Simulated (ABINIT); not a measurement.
BN (Qingsongite), treated twice.

Symmetry: F-43m, No. 216, cubic system. Conventional cell: a = 3.615 Å, b = 3.615 Å, c = 3.615 Å, α = 90.00°, β = 90.00°, γ = 90.00°. Nearest to B lie 4 N at 1.57 Å. N has 4 B at 1.57 Å nearest. Farther neighbours and most contacts between anions are not listed.

```xyz
2
Lattice="0.0000 1.8075 1.8075 1.8075 0.0000 1.8075 1.8075 1.8075 0.0000" Properties=species:S:1:pos:R:3 pbc="T T T"
B     0.0000    0.0000    0.0000
N     0.9037    0.9038    0.9037
```

The cell and positions come from the Crystallography Open Database and are kept as given unless a step says otherwise.

The first (ABINIT, G0W0 on PBE, norm-conserving files, 8×8×8 mesh, 68 bands, screening to 244.9 eV, Godby-Needs plasmon pole) moved the gap on the mesh from 4.53 eV to 6.01 eV.

Question: What gap does the second give (ABINIT, G0W0 on PBE, norm-conserving files, 8×8×8 mesh, 68 bands, screening to 244.9 eV, contour deformation)?

6.08 eV, that is +0.07 eV from the first. These two treatments agree here; that need not hold for other pole counts or grids.

Wall times in the study that this comes from, which may hold more runs than are used here (ABINIT, PBE, BN, 2 atoms, cutoff 36 Ha), all on 8 MPI ranks of Arm Neoverse V2, shared host:

| run | k-mesh | bands | screening cutoff | frequencies | wall time |
| --- | --- | --- | --- | --- | --- |
| SCF | 10×10×10 | – | – | – | 2.9 s |
| states at fixed density | 8×8×8 | 76 | – | – | 4.4 s |
| screening | 8×8×8 | 68 | 9 Ha | plasmon pole | 19 s |
| G0W0 self-energy | 8×8×8 | 68 | 9 Ha | plasmon pole | 3.9 min |
| screening | 8×8×8 | 68 | 9 Ha | – | 36 s |
| G0W0 self-energy | 8×8×8 | 68 | 9 Ha | contour deformation | 2.5 min |

Each time is that of one step. Some steps read the files of earlier runs, which need not all be listed here.

[Paths, hosts, dates, memory and timing lines, banners, echoed tables and standing remarks are left out of the program output.]

[Logs are printed without paths, hosts, clocks, repeated set-up lines and the standing remarks that a program may print on its own settings, such as how far it seeks lower states.]

[Runs of the session that timed out or met a known fault of the program may be left out.]

[Hosts, paths, dates, database ids (printed as entryN), source tags and the programs' standing remarks are cut or masked in the printed files.]

[G0W0 gaps are taken among the corrected bands and points alone; a level outside them can change the order at an edge.]

[Where the unnamed code stands beside ABINIT at settings called matched, ABINIT's density can come from a denser mesh and the files from another edition; pairs whose starting gaps differed by over 0.03 eV were left out, so agreement reads better than it is.]
